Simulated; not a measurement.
# 7Li NMR of paramagnetic LiCoPO4

Aim: the shifts that the unpaired electrons of Co give to the NMR lines of 7Li, 31P and 17O in LiCoPO4 at 320 K.

Program: an electronic-structure code. Level of theory: DFT, PBEsol+U, plane-wave PAW, default files (PAW set soft_2), collinear spin, scalar-relativistic. Results are calculated unless marked as measured.

## 1. The starting structure

It takes space group C2/c (No. 15, monoclinic). Conventional cell: a = 8.260 Å, b = 5.766 Å, c = 15.941 Å, α = 90.00°, β = 91.89°, γ = 90.00°. Co has 5 O at 1.97 to 2.30 Å nearest. P has 4 O at 1.54 to 1.57 Å nearest. Nearest to O lie 1 P at 1.57 Å and 2 Co at 2.01 to 2.06 Å. Nearest to O lie 1 P at 1.54 Å and 1 Co at 1.97 Å and 1 Li at 2.13 Å. O has 1 P at 1.54 Å and 1 Co at 1.97 Å and 1 Li at 2.13 Å nearest. O has 1 P at 1.55 Å and 2 Li at 1.91 to 1.92 Å and 1 Co at 2.30 Å nearest. Farther neighbours and most contacts between anions are not listed. That group holds within 0.01 Å; judged at 0.001 Å it is Cc (No. 9).

The cell is a computed entry of the Materials Project; it need not be the form that is stable at ambient conditions. The atoms were relaxed beforehand at this level of theory at fixed cell, with all moments parallel.

## 2. The ferromagnetic state

The hyperfine field is read from the state with all Co moments parallel, which stands for the saturated paramagnet. A Hubbard U holds the open shell closer to the ion than the plain functional does, which changes how much spin reaches the ligands.

File input.yaml:

```yaml
crystal:
  lattice:
    - [4.129992013, -2.883032, 0.0]
    - [4.129992013, 2.883032, 0.0]
    - [-0.525983561, 0.0, 15.9319343704]
  atoms:
    - { symbol: Co, position: [0.9107548337, 0.4111983925, 0.5818798552], spin: 3.0 }
    - { symbol: Co, position: [0.4111983925, 0.9107548337, 0.0818798552], spin: 3.0 }
    - { symbol: Co, position: [0.5887853812, 0.089164051, 0.918129344], spin: 3.0 }
    - { symbol: Co, position: [0.089164051, 0.5887853812, 0.418129344], spin: 3.0 }
    - { symbol: P, position: [0.2379468452, 0.7388985509, 0.6289378823] }
    - { symbol: P, position: [0.2611003864, 0.7620223243, 0.8710754438] }
    - { symbol: P, position: [0.7388985509, 0.2379468452, 0.1289378823] }
    - { symbol: P, position: [0.7620223243, 0.2611003864, 0.3710754438] }
    - { symbol: O, position: [0.1434015714, 0.6480064961, 0.5414015926] }
    - { symbol: O, position: [0.6480064961, 0.1434015714, 0.0414015926] }
    - { symbol: O, position: [0.3519576642, 0.8565267037, 0.9586204488] }
    - { symbol: O, position: [0.8565267037, 0.3519576642, 0.4586204488] }
    - { symbol: O, position: [0.3799104218, 0.4378379856, 0.8581767823] }
    - { symbol: O, position: [0.4378379856, 0.3799104218, 0.3581767823] }
    - { symbol: O, position: [0.5621208583, 0.6200796407, 0.6418330892] }
    - { symbol: O, position: [0.6200796407, 0.5621208583, 0.1418330892] }
    - { symbol: O, position: [0.9363702128, 0.8658324103, 0.8594790297] }
    - { symbol: O, position: [0.8658324103, 0.9363702128, 0.3594790297] }
    - { symbol: O, position: [0.1340909347, 0.0636269125, 0.6405357013] }
    - { symbol: O, position: [0.0636269125, 0.1340909347, 0.1405357013] }
    - { symbol: O, position: [0.0938440671, 0.6035748112, 0.6914480822] }
    - { symbol: O, position: [0.6035748112, 0.0938440671, 0.1914480822] }
    - { symbol: O, position: [0.3964669212, 0.9061206343, 0.8085801391] }
    - { symbol: O, position: [0.9061206343, 0.3964669212, 0.3085801391] }
    - { symbol: Li, position: [0.2538718996, 0.252959579, 0.7490598736] }
    - { symbol: Li, position: [0.252959579, 0.2538718996, 0.2490598736] }
    - { symbol: Li, position: [0.7469997207, 0.7464487897, 0.7508397358] }
    - { symbol: Li, position: [0.7464487897, 0.7469997207, 0.2508397358] }
magnetization:
  spin_polarized: true
kpoints:
  mp_grid: { grid: [5, 5, 2] }
scf:
  lower_state_search: "off"
  occupations: { method: fermi_dirac, width: 0.02 }
hamiltonian:
  xc: pbesol
  hubbard: [{ species: Co, l: d, u_eff: 3.3 }]
output:
  efg:
    contact_densities: true
    quadrupole_moments_barn: { Co: 0.42, O: -0.02558, Li: -0.0401 }
  forces: false
  write_density: true
  write_potential: true
  elf: true
  volumetric_format: npy
```

Started as:

```
dft run input.yaml --threads 8 --pin off --max-ram 16384MiB --backend cpu --events-out ev --progress --plain --runs-dir out
```

Numbers of over 12 decimals in the logs are rounded to 6 here.

Log:

```text
[a pick of lines, long numbers rounded; other set-up, energy and force rows are left out]
Functional definition: PBEsol
Crystal: 28 atoms, lattice volume = 379.400 Å³
Basis set: ecut = 420 eV, 7433 PW (Γ)
Symmetry: 2 space group operations
Magnetic group: BNS 9.37 (UNI 44), of the structure as read, at distance tolerance 7.2e-5 Å
k-points: 18 of 50 (time reversal used)
Functional: x = pbesol(κ = 0.804, μ = 0.123457), c = pbesol(β = 0.046)
SCF iter   1: F=—  HF=-33180.669848 eV  |F-HF|=—  |Δ(HF+E_count)|=         —  Δρ=3.32e-1 (↑7.92e-2 ↓3.32e-1)  dr2=5.78e2  dr2_m=6.09e1  M=2.290 μB ∫|m|=2.351 μB  β_m=0.30  ethr=3.10e-3  ⟨swp⟩=6.9  Hψ=21113  notcnv=0  defer=257
preconditioner: auto → Kerker (q_TF=auto, 2.444 Å⁻¹)  [metal: Δε(μ)=0.002 eV  Ē_g=15.136 eV  σ=0.020 eV  W_gap=0.03  n_scr=84 (ndim 8)  ℏωp=23.8 eV  f_vac=0.143  D(μ)=26.66/eV (n_scr^D=292)]
SCF iter   2: F=—  HF=-33129.829447 eV  |F-HF|=—  |Δ(HF+E_count)|=    5.08e1  Δρ=7.42e-2 (↑7.06e-2 ↓7.42e-2)  dr2=3.96e1  dr2_m=1.48e0  M=12.000 μB ∫|m|=12.079 μB  β_m=0.30  ethr=3.10e-3  ⟨swp⟩=4.3  Hψ=11439  notcnv=0  defer=813
preconditioner: auto → Resta (q_TF=auto, 2.444 Å⁻¹)  ε∞=3.7  [insulator: Δε(μ)=0.112 eV  Ē_g=14.515 eV  σ=0.020 eV  W_gap=0.88  n_scr=84 (ndim 8)  ℏωp=23.8 eV  f_vac=0.140  D(μ)=1.21/eV (n_scr^D=2)  ε∞_Penn≈3.7]
SCF iter   3: F=—  HF=-33122.887211 eV  |F-HF|=—  |Δ(HF+E_count)|=    6.94e0  Δρ=4.14e-2 (↑3.37e-2 ↓4.14e-2)  dr2=1.06e1  dr2_m=7.99e-1  M=12.000 μB ∫|m|=12.060 μB  β_m=0.30  ethr=3.10e-3  ⟨swp⟩=2.8  Hψ=9558  notcnv=0  defer=873
SCF iter   4: F=—  HF=-33122.894107 eV  |F-HF|=—  |Δ(HF+E_count)|=   6.90e-3  Δρ=2.61e-2 (↑1.79e-2 ↓2.61e-2)  dr2=3.78e0  dr2_m=3.75e-1  M=12.000 μB ∫|m|=12.057 μB  β_m=0.50  ethr=3.10e-3  ⟨swp⟩=3.0  Hψ=8569  notcnv=0  defer=912
SCF iter   5: F=—  HF=-33124.989576 eV  |F-HF|=—  |Δ(HF+E_count)|=    2.10e0  Δρ=1.76e-2 (↑9.74e-3 ↓1.76e-2)  dr2=1.63e0  dr2_m=8.45e-2  M=12.000 μB ∫|m|=12.090 μB  β_m=0.54  ethr=1.93e-3  ⟨swp⟩=3.5  Hψ=8039  notcnv=0  defer=894
SCF iter   6: F=—  HF=-33125.312189 eV  |F-HF|=—  |Δ(HF+E_count)|=   3.23e-1  Δρ=5.85e-3 (↑2.39e-3 ↓5.85e-3)  dr2=2.07e-1  dr2_m=3.57e-2  M=12.000 μB ∫|m|=12.090 μB  β_m=0.75  ethr=8.31e-4  ⟨swp⟩=2.7  Hψ=8644  notcnv=0  defer=894
SCF iter   7: F=—  HF=-33125.389290 eV  |F-HF|=—  |Δ(HF+E_count)|=   7.71e-2  Δρ=3.46e-3 (↑2.91e-3 ↓3.46e-3)  dr2=9.14e-2  dr2_m=3.93e-3  M=12.000 μB ∫|m|=12.089 μB  β_m=0.69  ethr=1.06e-4  ⟨swp⟩=3.6  Hψ=8670  notcnv=0  defer=894
SCF iter   8: F=—  HF=-33125.395892 eV  |F-HF|=—  |Δ(HF+E_count)|=   6.60e-3  Δρ=1.99e-3 (↑6.99e-4 ↓1.99e-3)  dr2=1.58e-2  dr2_m=2.76e-3  M=12.000 μB ∫|m|=12.084 μB  β_m=0.84  ethr=4.67e-5  ⟨swp⟩=3.4  Hψ=7707  notcnv=0  defer=894
SCF iter   9: F=—  HF=-33125.433222 eV  |F-HF|=—  |Δ(HF+E_count)|=   3.73e-2  Δρ=1.39e-3 (↑9.28e-4 ↓1.39e-3)  dr2=9.42e-3  dr2_m=1.19e-3  M=12.000 μB ∫|m|=12.085 μB  β_m=0.91  ethr=8.05e-6  ⟨swp⟩=3.6  Hψ=8562  notcnv=0  defer=897
SCF iter  10: F=—  HF=-33125.443113 eV  |F-HF|=—  |Δ(HF+E_count)|=   9.89e-3  Δρ=8.49e-4 (↑5.71e-4 ↓8.49e-4)  dr2=4.53e-3  dr2_m=2.91e-4  M=12.000 μB ∫|m|=12.086 μB  β_m=0.91  ethr=4.80e-6  ⟨swp⟩=3.4  Hψ=8462  notcnv=0  defer=897
SCF iter  11: F=—  HF=-33125.443552 eV  |F-HF|=—  |Δ(HF+E_count)|=   4.40e-4  Δρ=3.99e-4 (↑1.63e-4 ↓3.99e-4)  dr2=7.84e-4  dr2_m=9.13e-5  M=12.000 μB ∫|m|=12.087 μB  β_m=0.96  ethr=2.31e-6  ⟨swp⟩=2.2  Hψ=7038  notcnv=0  defer=897
SCF iter  12: F=—  HF=-33125.444247 eV  |F-HF|=—  |Δ(HF+E_count)|=   6.95e-4  Δρ=1.45e-4 (↑9.38e-5 ↓1.45e-4)  dr2=1.48e-4  dr2_m=9.19e-6  M=12.000 μB ∫|m|=12.087 μB  β_m=0.98  ethr=4.00e-7  ⟨swp⟩=2.2  Hψ=7414  notcnv=0  defer=897
SCF iter  13: F=—  HF=-33125.444399 eV  |F-HF|=—  |Δ(HF+E_count)|=   1.52e-4  Δρ=1.50e-4 (↑1.18e-4 ↓1.50e-4)  dr2=1.82e-4  dr2_m=1.96e-6  M=12.000 μB ∫|m|=12.087 μB  β_m=0.77  ethr=7.57e-8  ⟨swp⟩=3.0  Hψ=8574  notcnv=0  defer=899
SCF iter  14: F=—  HF=-33125.444365 eV  |F-HF|=—  |Δ(HF+E_count)|=   3.37e-5  Δρ=2.80e-5 (↑2.07e-5 ↓2.80e-5)  dr2=5.73e-6  dr2_m=1.61e-7  M=12.000 μB ∫|m|=12.087 μB  β_m=0.87  ethr=7.57e-8  ⟨swp⟩=2.1  Hψ=6627  notcnv=0  defer=899
SCF iter  15: F=—  HF=-33125.445004 eV  |F-HF|=—  |Δ(HF+E_count)|=   6.39e-4  Δρ=2.38e-5 (↑2.04e-5 ↓2.38e-5)  dr2=4.46e-6  dr2_m=7.46e-8  M=12.000 μB ∫|m|=12.087 μB  β_m=0.72  ethr=2.92e-9  ⟨swp⟩=2.9  Hψ=8190  notcnv=0  defer=899
SCF iter  16: F=—  HF=-33125.445005 eV  |F-HF|=—  |Δ(HF+E_count)|=   8.80e-7  Δρ=9.09e-6 (↑4.86e-6 ↓9.09e-6)  dr2=3.08e-7  dr2_m=4.13e-8  M=12.000 μB ∫|m|=12.087 μB  β_m=0.86  ethr=2.28e-9  ⟨swp⟩=2.2  Hψ=7452  notcnv=0  defer=899
SCF iter  17: F=—  HF=-33125.445005 eV  |F-HF|=—  |Δ(HF+E_count)|=   6.32e-7  Δρ=7.00e-6 (↑4.22e-6 ↓7.00e-6)  dr2=1.93e-7  dr2_m=2.92e-8  M=12.000 μB ∫|m|=12.087 μB  β_m=0.93  ethr=5.10e-11  ⟨swp⟩=16.1  Hψ=27211  notcnv=0
SCF iter  18: F=—  HF=-33125.445006 eV  |F-HF|=—  |Δ(HF+E_count)|=   5.41e-7  Δρ=6.32e-6 (↑3.80e-6 ↓6.32e-6)  dr2=2.05e-7  dr2_m=2.06e-8  M=12.000 μB ∫|m|=12.087 μB  β_m=0.97  ethr=9.83e-11  ⟨swp⟩=2.5  Hψ=7491  notcnv=0
SCF iter  19: F=—  HF=-33125.445007 eV  |F-HF|=—  |Δ(HF+E_count)|=   4.74e-7  Δρ=6.56e-6 (↑4.94e-6 ↓6.56e-6)  dr2=3.04e-7  dr2_m=1.40e-8  M=12.000 μB ∫|m|=12.087 μB  β_m=0.93  ethr=9.83e-11  ⟨swp⟩=2.7  Hψ=6920  notcnv=0
[...]
electrostatic potential = -618.120260 V   contact ρ = 2141.935461 e/Å³   contact ρ_s (e/Å³): all electrons +0.835738, valence +0.960361
  atom  11  O  V_zz =    +9.254900   η = 0.5401   by run symmetry: allowed   C_q = -5.7244 MHz
            electrostatic potential = -618.121636 V   contact ρ = 2141.934187 e/Å³   contact ρ_s (e/Å³): all electrons +0.835782, valence +0.960472
  atom  12  O  V_zz =    +9.254900   η = 0.5401   by run symmetry: allowed   C_q = -5.7244 MHz
            electrostatic potential = -618.121636 V   contact ρ = 2141.934187 e/Å³   contact ρ_s (e/Å³): all electrons +0.835782, valence +0.960472
  atom  13  O  V_zz =    +9.696624   η = 0.2909   by run symmetry: allowed   C_q = -5.9976 MHz
            electrostatic potential = -618.490645 V   contact ρ = 2141.938755 e/Å³   contact ρ_s (e/Å³): all electrons +0.488602, valence +0.550666
  atom  14  O  V_zz =    +9.696624   η = 0.2909   by run symmetry: allowed   C_q = -5.9976 MHz
            electrostatic potential = -618.490645 V   contact ρ = 2141.938755 e/Å³   contact ρ_s (e/Å³): all electrons +0.488602, valence +0.550666
  atom  15  O  V_zz =    +9.694787   η = 0.2903   by run symmetry: allowed   C_q = -5.9964 MHz
            electrostatic potential = -618.487252 V   contact ρ = 2141.937723 e/Å³   contact ρ_s (e/Å³): all electrons +0.488559, valence +0.550591
  atom  16  O  V_zz =    +9.694787   η = 0.2903   by run symmetry: allowed   C_q = -5.9964 MHz
            electrostatic potential = -618.487252 V   contact ρ = 2141.937723 e/Å³   contact ρ_s (e/Å³): all electrons +0.488559, valence +0.550591
  atom  17  O  V_zz =    +9.723619   η = 0.2719   by run symmetry: allowed   C_q = -6.0143 MHz
            electrostatic potential = -618.494447 V   contact ρ = 2141.950822 e/Å³   contact ρ_s (e/Å³): all electrons +0.490232, valence +0.551770
  atom  18  O  V_zz =    +9.723619   η = 0.2719   by run symmetry: allowed   C_q = -6.0143 MHz
            electrostatic potential = -618.494447 V   contact ρ = 2141.950822 e/Å³   contact ρ_s (e/Å³): all electrons +0.490232, valence +0.551770
  atom  19  O  V_zz =    +9.722654   η = 0.2717   by run symmetry: allowed   C_q = -6.0137 MHz
            electrostatic potential = -618.491628 V   contact ρ = 2141.949711 e/Å³   contact ρ_s (e/Å³): all electrons +0.490190, valence +0.551700
  atom  20  O  V_zz =    +9.722654   η = 0.2717   by run symmetry: allowed   C_q = -6.0137 MHz
            electrostatic potential = -618.491628 V   contact ρ = 2141.949711 e/Å³   contact ρ_s (e/Å³): all electrons +0.490190, valence +0.551700
  atom  21  O  V_zz =    +8.596707   η = 0.2132   by run symmetry: allowed   C_q = -5.3172 MHz
            electrostatic potential = -618.786413 V   contact ρ = 2142.222789 e/Å³   contact ρ_s (e/Å³): all electrons +0.254813, valence +0.319504
  atom  22  O  V_zz =    +8.596707   η = 0.2132   by run symmetry: allowed   C_q = -5.3172 MHz
            electrostatic potential = -618.786413 V   contact ρ = 2142.222789 e/Å³   contact ρ_s (e/Å³): all electrons +0.254813, valence +0.319504
  atom  23  O  V_zz =    +8.599223   η = 0.2142   by run symmetry: allowed   C_q = -5.3188 MHz
            electrostatic potential = -618.787415 V   contact ρ = 2142.221814 e/Å³   contact ρ_s (e/Å³): all electrons +0.255131, valence +0.319856
  atom  24  O  V_zz =    +8.599223   η = 0.2142   by run symmetry: allowed   C_q = -5.3188 MHz
            electrostatic potential = -618.787415 V   contact ρ = 2142.221814 e/Å³   contact ρ_s (e/Å³): all electrons +0.255131, valence +0.319856
  atom  25  Li V_zz =    +0.429559   η = 0.4464   by run symmetry: allowed   C_q = -0.4165 MHz
            electrostatic potential = -166.657102 V   contact ρ = 92.983394 e/Å³   contact ρ_s (e/Å³): all electrons -0.000752, valence -0.000739
  atom  26  Li V_zz =    +0.429559   η = 0.4464   by run symmetry: allowed   C_q = -0.4165 MHz
            electrostatic potential = -166.657102 V   contact ρ = 92.983394 e/Å³   contact ρ_s (e/Å³): all electrons -0.000752, valence -0.000739
  atom  27  Li V_zz =    +0.429664   η = 0.4471   by run symmetry: allowed   C_q = -0.4166 MHz
            electrostatic potential = -166.657844 V   contact ρ = 92.983592 e/Å³   contact ρ_s (e/Å³): all electrons -0.000751, valence -0.000739
  atom  28  Li V_zz =    +0.429664   η = 0.4471   by run symmetry: allowed   C_q = -0.4166 MHz
            electrostatic potential = -166.657844 V   contact ρ = 92.983592 e/Å³   contact ρ_s (e/Å³): all electrons -0.000751, valence -0.000739
--- Band table (eV; the first three rows and the last of 36) ---
  k-point 0 ↑: bands = ["-91.9859", "-91.9859", "-91.9842", "-91.9842", "-55.6198", "-55.6198", "-55.6181", "-55.6181", "-55.4938", "-55.4938", "-55.4857", "-55.4857", "-55.0922", "-55.0922", "-55.0901", "-55.0901", "-39.3940", "-39.3940", "-39.3777", "-39.3777", "-17.3039", "-17.2302", "-17.2160", "-17.1350", "-14.9447", "-14.9200", "-14.8347", "-14.8335", "-14.5861", "-14.5833", "-14.5640", "-14.5610", "-14.4621",  [...]
  k-point 1 ↑: bands = ["-91.9859", "-91.9859", "-91.9842", "-91.9842", "-55.6198", "-55.6198", "-55.6181", "-55.6181", "-55.4938", "-55.4938", "-55.4857", "-55.4857", "-55.0922", "-55.0922", "-55.0901", "-55.0901", "-39.3940", "-39.3940", "-39.3777", "-39.3777", "-17.2811", "-17.2811", "-17.1614", "-17.1614", "-14.9326", "-14.9326", "-14.8340", "-14.8340", "-14.5848", "-14.5848", "-14.5624", "-14.5624", "-14.4492",  [...]
  k-point 2 ↑: bands = ["-91.9859", "-91.9859", "-91.9842", "-91.9842", "-55.6198", "-55.6198", "-55.6181", "-55.6181", "-55.4938", "-55.4938", "-55.4857", "-55.4857", "-55.0922", "-55.0922", "-55.0901", "-55.0901", "-39.3924", "-39.3924", "-39.3792", "-39.3792", "-17.2764", "-17.2196", "-17.1792", "-17.1162", "-14.9508", "-14.9395", "-14.8431", "-14.8328", "-14.6205", "-14.6130", "-14.6053", "-14.5952", "-14.4639",  [...]
  k-point 17 ↓: bands = ["-88.8041", "-88.8041", "-88.8023", "-88.8023", "-52.3645", "-52.3645", "-52.3627", "-52.3627", "-52.3342", "-52.3342", "-52.3251", "-52.3251", "-52.1563", "-52.1563", "-52.1542", "-52.1542", "-39.3921", "-39.3921", "-39.3792", "-39.3792", "-17.0691", "-17.0691", "-16.9585", "-16.9585", "-14.9343", "-14.9343", "-14.7822", "-14.7822", "-14.5453", "-14.5453", "-14.5130", "-14.5130", "-14.4318", [...]
Occupation matrices written to <dir>
[key lines of the parts left out:]
SCF converged after 20 iterations
Magnetization: 12.0000 μB (104.0000 up, 92.0000 down)
Free energy (F): -33125.445007 eV
Fermi energy:    5.048415 eV
```

Wall time 84 s (8 threads of Arm Neoverse V1, shared host); peak memory 3 GiB.

The cell holds 12.00 μB on 4 Co, so S = 1.50. The contact field is B = (2μ₀/3) μB ρ_s, 7.769 T for 1 e/Å³, and A_iso = γB/(2πS) sums over all ions. The valence part leaves out the polarisation of the shells that the files keep in the core (H has none; for Li and Na most or all inner electrons count as valence):

| site | atom | atoms in cell | links to Co | field (T) | valence part (T) | A_iso (MHz) |
| --- | --- | --- | --- | --- | --- | --- |
| Li | 25 | 4 | 2 Co through links of 94 to 99° (4) | -0.00584 | -0.00574 | -0.0644 |
| P | 5 | 4 | 4 Co through links of 91 to 99° (2), 141° (2) and 164° (1) | 2.38 | 2.34 | 27.4 |
| O(1) | 9 | 4 | bonded to 2 Co at 2.01 to 2.06 Å | 6.49 | 7.46 | -25.0 |
| O(2) | 13 | 8 | bonded to 1 Co at 1.97 Å | 3.80 | 4.28 | -14.6 |
| O(3) | 21 | 4 | bonded to 1 Co at 2.30 Å | 1.98 | 2.48 | -7.62 |

Spin density in the ac plane at fractional y = 0.094, with atoms of Co and O within 0.2 Å of it.

Values in e/Å³, 24 rows by 14 columns, each cell a mean:
```
0.0 0.0 0.0 0.0 0.0 0.0 0.0 0.1 0.2 0.2 0.0 0.0 0.0 0.0
0.0 0.0 0.0 0.0 0.0 0.0 0.2 2.0 5.1 2.0 0.2 0.0 0.0 0.0
0.0 0.0 0.0 0.0 0.0 0.0 0.1 1.0 2.2 0.9 0.2 0.0 0.0 0.0
0.0 0.0 0.0 0.0 0.0 0.0 0.0 0.1 0.0 0.0 0.0 0.0 0.0 0.0
0.0 0.0 0.0 0.0 0.0 0.0 0.0 0.0 0.0 0.0 0.0 0.0 0.0 0.0
0.0 0.0 0.0 0.0 0.0 0.0 0.0 0.0 0.0 0.0 0.0 0.0 0.0 0.0
0.0 0.0 0.0 0.0 0.0 0.0 0.0 0.0 0.0 0.0 0.0 0.0 0.0 0.0
0.0 0.0 0.0 0.0 0.0 0.0 0.0 0.0 0.0 0.0 0.0 0.0 0.0 0.0
0.0 0.1 0.1 0.0 0.0 0.0 0.0 0.0 0.0 0.0 0.0 0.0 0.0 0.0
0.0 0.0 0.0 0.0 0.0 0.0 0.0 0.0 0.0 0.0 0.0 0.0 0.0 0.0
0.0 0.0 0.0 0.0 0.0 0.0 0.0 0.0 0.0 0.0 0.0 0.0 0.0 0.0
0.0 0.0 0.0 0.0 0.0 0.0 0.0 0.0 0.0 0.0 0.0 0.0 0.0 0.0
0.0 0.0 0.0 0.0 0.0 0.0 0.0 0.0 0.0 0.0 0.0 0.0 0.0 0.0
0.0 0.0 0.0 0.0 0.0 0.0 0.0 0.0 0.0 0.0 0.0 0.0 0.0 0.0
0.0 0.0 0.0 0.0 0.0 0.0 0.0 0.0 0.0 0.0 0.0 0.0 0.0 0.0
0.0 0.0 0.0 0.0 0.0 0.0 0.0 0.0 0.0 0.0 0.0 0.0 0.0 0.0
0.0 0.0 0.0 0.0 0.0 0.0 0.0 0.0 0.0 0.0 0.0 0.0 0.0 0.0
0.0 0.0 0.0 0.0 0.0 0.0 0.0 0.0 0.0 0.0 0.0 0.0 0.0 0.0
0.0 0.0 0.0 0.0 0.0 0.0 0.0 0.0 0.0 0.0 0.0 0.0 0.0 0.0
0.0 0.0 0.0 0.0 0.0 0.0 0.0 0.0 0.1 0.0 0.0 0.0 0.0 0.0
0.0 0.1 0.0 0.0 0.0 0.0 0.0 0.0 0.0 0.0 0.0 0.0 0.0 0.0
0.0 0.0 0.0 0.0 0.1 0.0 0.0 0.0 0.0 0.0 0.0 0.0 0.0 0.0
0.0 0.0 0.0 0.1 0.1 0.1 0.0 0.0 0.1 0.1 0.0 0.0 0.0 0.0
0.0 0.0 0.0 0.0 0.0 0.0 0.0 0.0 0.0 0.0 0.0 0.0 0.0 0.0
```
Columns run along a (5.0 Å), rows up along c (15.9 Å). Atoms in or near the plane, at fractional coordinates: Co at (0.59, 0.92), O at (0.13, 0.64), O at (0.06, 0.14), O at (0.60, 0.19).

(Part 1 of 2 ends here.)

[Logs are printed without paths, hosts, clocks, repeated set-up lines and the standing remarks that a program may print on its own settings, such as how far it seeks lower states.]

[Hosts, paths, dates, database ids (printed as entryN), source tags and the programs' standing remarks are cut or masked in the printed files.]
